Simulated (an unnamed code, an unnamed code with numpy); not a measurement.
# TiO2 (Anatase): deformation potentials from strained cells, part 2 of 2

What does a small strain do to the gap and valleys of TiO2 (Anatase)? The cell was relaxed beforehand at this level; its volume lies 0.3 % under that of the starting entry.

unnamed code; DFT PBEsol, scalar-relativistic, plane waves, PAW; PAW set soft_1.

So far. Step 5 (Strained cell: uniform, -0.5 %): The pressure is 3.15 GPa.

### 8. Strained cell: along z, +0.5 %

A stretch along z gives the potentials and stresses for that axis.

Contents of input.yaml:

```yaml
crystal:
  lattice:
    - [-1.8849165651, 1.8849165651, 4.8015210581]
    - [1.8849165651, -1.8849165651, 4.8015210581]
    - [1.8849165651, 1.8849165651, -4.8015210581]
  atoms:
    - { symbol: Ti, position: [0.0, 0.0, 0.0] }
    - { symbol: Ti, position: [0.75, 0.25, 0.5] }
    - { symbol: O, position: [0.2074839608, 0.2074839608, 0.0] }
    - { symbol: O, position: [0.9574839608, 0.4574839608, 0.5] }
    - { symbol: O, position: [0.5425160392, 0.0425160392, 0.5] }
    - { symbol: O, position: [0.7925160392, 0.7925160392, 0.0] }
kpoints:
  mp_grid: { grid: [8, 8, 8] }
hamiltonian:
  xc: pbesol
  pseudopotentials: { kind: paw, paw: { folder: soft_1 }, xc_functional: pbe }
scf:
  occupations: { method: gaussian, width: 0.01 }
  n_extra_bands: 8
output:
  forces: true
  stress: true
  eigenvalues: true
  eigenstates:
    kpoints:
      - [0.0, 0.0, 0.0]
      - [-0.435740593, 0.435740593, 0.0]
      - [0.0, 0.0, -0.435740593]
  write_potential: true
  volumetric_format: npy
basis:
  ecutwfc: 600.0
relax:
  adjacent_minimum: "off"
  f_tol: 0.002
  max_steps: 30
```

On the command line:

```
> dft run input.yaml --threads 4 --pin off --max-ram 16384MiB --backend cpu --events-out ev --progress --plain --runs-dir out
```

Numbers of over 12 decimals in the logs are rounded to 6 here.

Log:

```text
[...]
Crystal: 6 atoms, lattice volume = 68.237 Å³
Basis set: ecut = 600 eV, 2291 PW (Γ), exchange–correlation on 90×90×90 points (8 copies of the dense FFT grid, shifted against one another)
Bands: 32, of which v1, the nominal top of the filled ones, is band 24 counted from 1 (23 counted from 0)
Symmetry: 16 space group operations
[...]
--- Relaxed structure (4 steps of the walk, 4 accepted, 0 SCFs on fresh bases) ---
  F+E_penalty+E_count = -7199.77000540 eV   max|allowed force component| = 1.985e-4 eV/Å
  atoms:
    - { symbol: Ti, position: [0, 0, 0] }
    - { symbol: Ti, position: [0.75, 0.250000, 0.5] }
    - { symbol: O, position: [0.206870, 0.206870, 0] }
    - { symbol: O, position: [0.956870, 0.456870, 0.500000] }
    - { symbol: O, position: [0.543130, 0.043130, 0.5] }
    - { symbol: O, position: [0.793130, 0.793130, 0] }
[key lines of the parts left out:]
SCF converged after 4 iterations
Free energy (F): -7199.770005 eV
Fermi energy:    8.156849 eV
P = ⅓ Tr σ = -0.8195 GPa (-8.195 kbar)
```

It took 9.6 s on 4 threads of Arm Neoverse V2, shared host; peak memory 0.56 GiB.

From the run's Fermi level; bands 1 to 24 are filled. Levels at the listed points:

```tsv
k1	k2	k3	band 22 (eV)	band 23 (eV)	band 24 (eV)	band 25 (eV)	band 26 (eV)	band 27 (eV)
0	0	0	-1.822	-1.497	-1.497	1.081	1.811	3.041
-0.4357	0.4357	0	-2.661	-1.253	-1.043	2.168	2.38	2.64
0	0	-0.4357	-2.661	-1.253	-1.043	2.168	2.38	2.64
```

### 9. Strained cell: along z, -0.5 %

The same strain reversed: the difference of the two runs gives the linear term.

Edit input.yaml of step 8 so:

```diff
@@ -2,5 +2,5 @@
   lattice:
-    - [-1.8849165651, 1.8849165651, 4.8015210581]
-    - [1.8849165651, -1.8849165651, 4.8015210581]
-    - [1.8849165651, 1.8849165651, -4.8015210581]
+    - [-1.8849165651, 1.8849165651, 4.7537447291]
+    - [1.8849165651, -1.8849165651, 4.7537447291]
+    - [1.8849165651, 1.8849165651, -4.7537447291]
   atoms:
```

Log:

```text
[...]
Crystal: 6 atoms, lattice volume = 67.559 Å³
Basis set: ecut = 600 eV, 2259 PW (Γ), exchange–correlation on 90×90×90 points (8 copies of the dense FFT grid, shifted against one another)
Bands: 32, of which v1, the nominal top of the filled ones, is band 24 counted from 1 (23 counted from 0)
Symmetry: 16 space group operations
[...]
--- Relaxed structure (4 steps of the walk, 4 accepted, 0 SCFs on fresh bases) ---
  F+E_penalty+E_count = -7199.76996996 eV   max|allowed force component| = 9.531e-4 eV/Å
  atoms:
    - { symbol: Ti, position: [0, 0, 0] }
    - { symbol: Ti, position: [0.75, 0.250000, 0.5] }
    - { symbol: O, position: [0.208104, 0.208104, 0] }
    - { symbol: O, position: [0.958104, 0.458104, 0.5] }
    - { symbol: O, position: [0.541896, 0.041896, 0.5] }
    - { symbol: O, position: [0.791896, 0.791896, 0] }
[key lines of the parts left out:]
SCF converged after 4 iterations
Free energy (F): -7199.769970 eV
Fermi energy:    8.283321 eV
P = ⅓ Tr σ = 0.8321 GPa (8.321 kbar)
```

Wall time 9.5 s (4 threads); peak memory 0.56 GiB.

From the run's Fermi level; bands 1 to 24 are filled. Levels at the listed points:

```tsv
k1	k2	k3	band 22 (eV)	band 23 (eV)	band 24 (eV)	band 25 (eV)	band 26 (eV)	band 27 (eV)
0	0	0	-1.794	-1.515	-1.515	1.07	1.839	3.011
-0.4357	0.4357	0	-2.7	-1.227	-1.024	2.235	2.435	2.695
0	0	-0.4357	-2.7	-1.227	-1.024	2.235	2.435	2.695
```

### 10. Deformation potentials

Levels of different cells share no zero. Differences between bands need none; single edges are taken against the potential at the nuclei and a deep semicore band.

This step: DFT PBEsol, scalar-relativistic, plane waves, PAW; PAW set soft_1 (unnamed code with numpy post-processing).

Numbers from this step:

```yaml
modulus_for_uniform_scaling_voigt: 202.4 GPa
conduction_volume_potential: 2.013 eV, from the deepest semicore band
valence_volume_potential: 2.863 eV, from the deepest semicore band
longitudinal_constants: 355.4, 355.4, 195.4 GPa, along x, y and z of the run's Cartesian frame, ions relaxed
effective_acoustic_potentials: 2.68, 2.87 eV, electrons and holes, as the scattering model takes them: the volume part, with a shear part where a uniaxial potential or b and d were obtained; below cubic symmetry the r.m.s. over the strain directions that were run, each counted once
bulk_modulus: 181.9 GPa
volume_deformation_potential_of_the_gap: -0.849 eV, dE_gap/dlnV
pressure_coefficient_of_the_gap: -7.1 meV/GPa
```

Central differences at +-0.005; hydro per unit volume strain; mean over a degenerate set; potential at the nuclei: smooth potential under a Gaussian of 0.2 Å, mean over atoms; neither reference gives absolute potentials. Deformation, by row:

```tsv
strain	band	point	kx (Å⁻¹)	ky (Å⁻¹)	kz (Å⁻¹)	dE/d(strain), from the electrostatic potential at the nuclei (eV)	the same from the deepest semicore band (eV)	lowest branch less the mean (eV)	highest branch less the mean (eV)
hydro	conduction	Γ	0	0	0	0.435	2.013	-	-
hydro	valence	Γ-X 0.87	0.726	-0.726	0	1.285	2.863	-	-
xx	conduction	Γ	0	0	0	-0.551	1.226	-	-
xx	valence	Γ-X 0.87	0.726	-0.726	0	2.249	4.025	-	-
zz	conduction	Γ	0	0	0	2.405	3.592	-	-
zz	valence	Γ-X 0.87	0.726	-0.726	0	-0.63	0.557	-	-
```

One per cent more volume, by uniform scaling, moves the gap of 2.11 eV by -8 meV.

### 11. Outcome

```
modulus for uniform scaling (Voigt)     : 202.4 GPa
conduction volume potential             : 2.013 eV, from the deepest semicore band
valence volume potential                : 2.863 eV, from the deepest semicore band
longitudinal constants                  : 355.4, 355.4, 195.4 GPa, along x, y and z of the run's Cartesian frame, ions relaxed
effective acoustic potentials           : 2.68, 2.87 eV, electrons and holes, as the scattering model takes them: the volume part, with a shear part where a uniaxial potential or b and d were obtained; below cubic symmetry the r.m.s. over the strain directions that were run, each counted once
bulk modulus                            : 181.9 GPa
volume deformation potential of the gap : -0.849 eV, dE_gap/dlnV
pressure coefficient of the gap         : -7.1 meV/GPa
```

In words: The gap changes by -0.85 eV per unit of uniform volume strain, and by -7 meV per GPa of hydrostatic pressure. Uniform shrinking of the cell opens the gap. Pressure strains the axes unevenly, so the pressure coefficient follows from the strain along each axis and is not the volume potential over the bulk modulus. Differences between bands need no reference. Shifts of a single edge depend on the reference, and neither one used here is absolute. The PAW files were made for PBE, whichever functional acts on the valence electrons. Below cubic symmetry pressure strains the axes unequally, so the pressure coefficient is built from the potentials along the axes and differs from −a/B.

[Launcher and loader lines and one remark on files are left out of these logs.]

[Logs are printed without paths, hosts, clocks, repeated set-up lines and the standing remarks that a program may print on its own settings, such as how far it seeks lower states.]

[Hosts, paths, dates, database ids (printed as entryN), source tags and the programs' standing remarks are cut or masked in the printed files.]
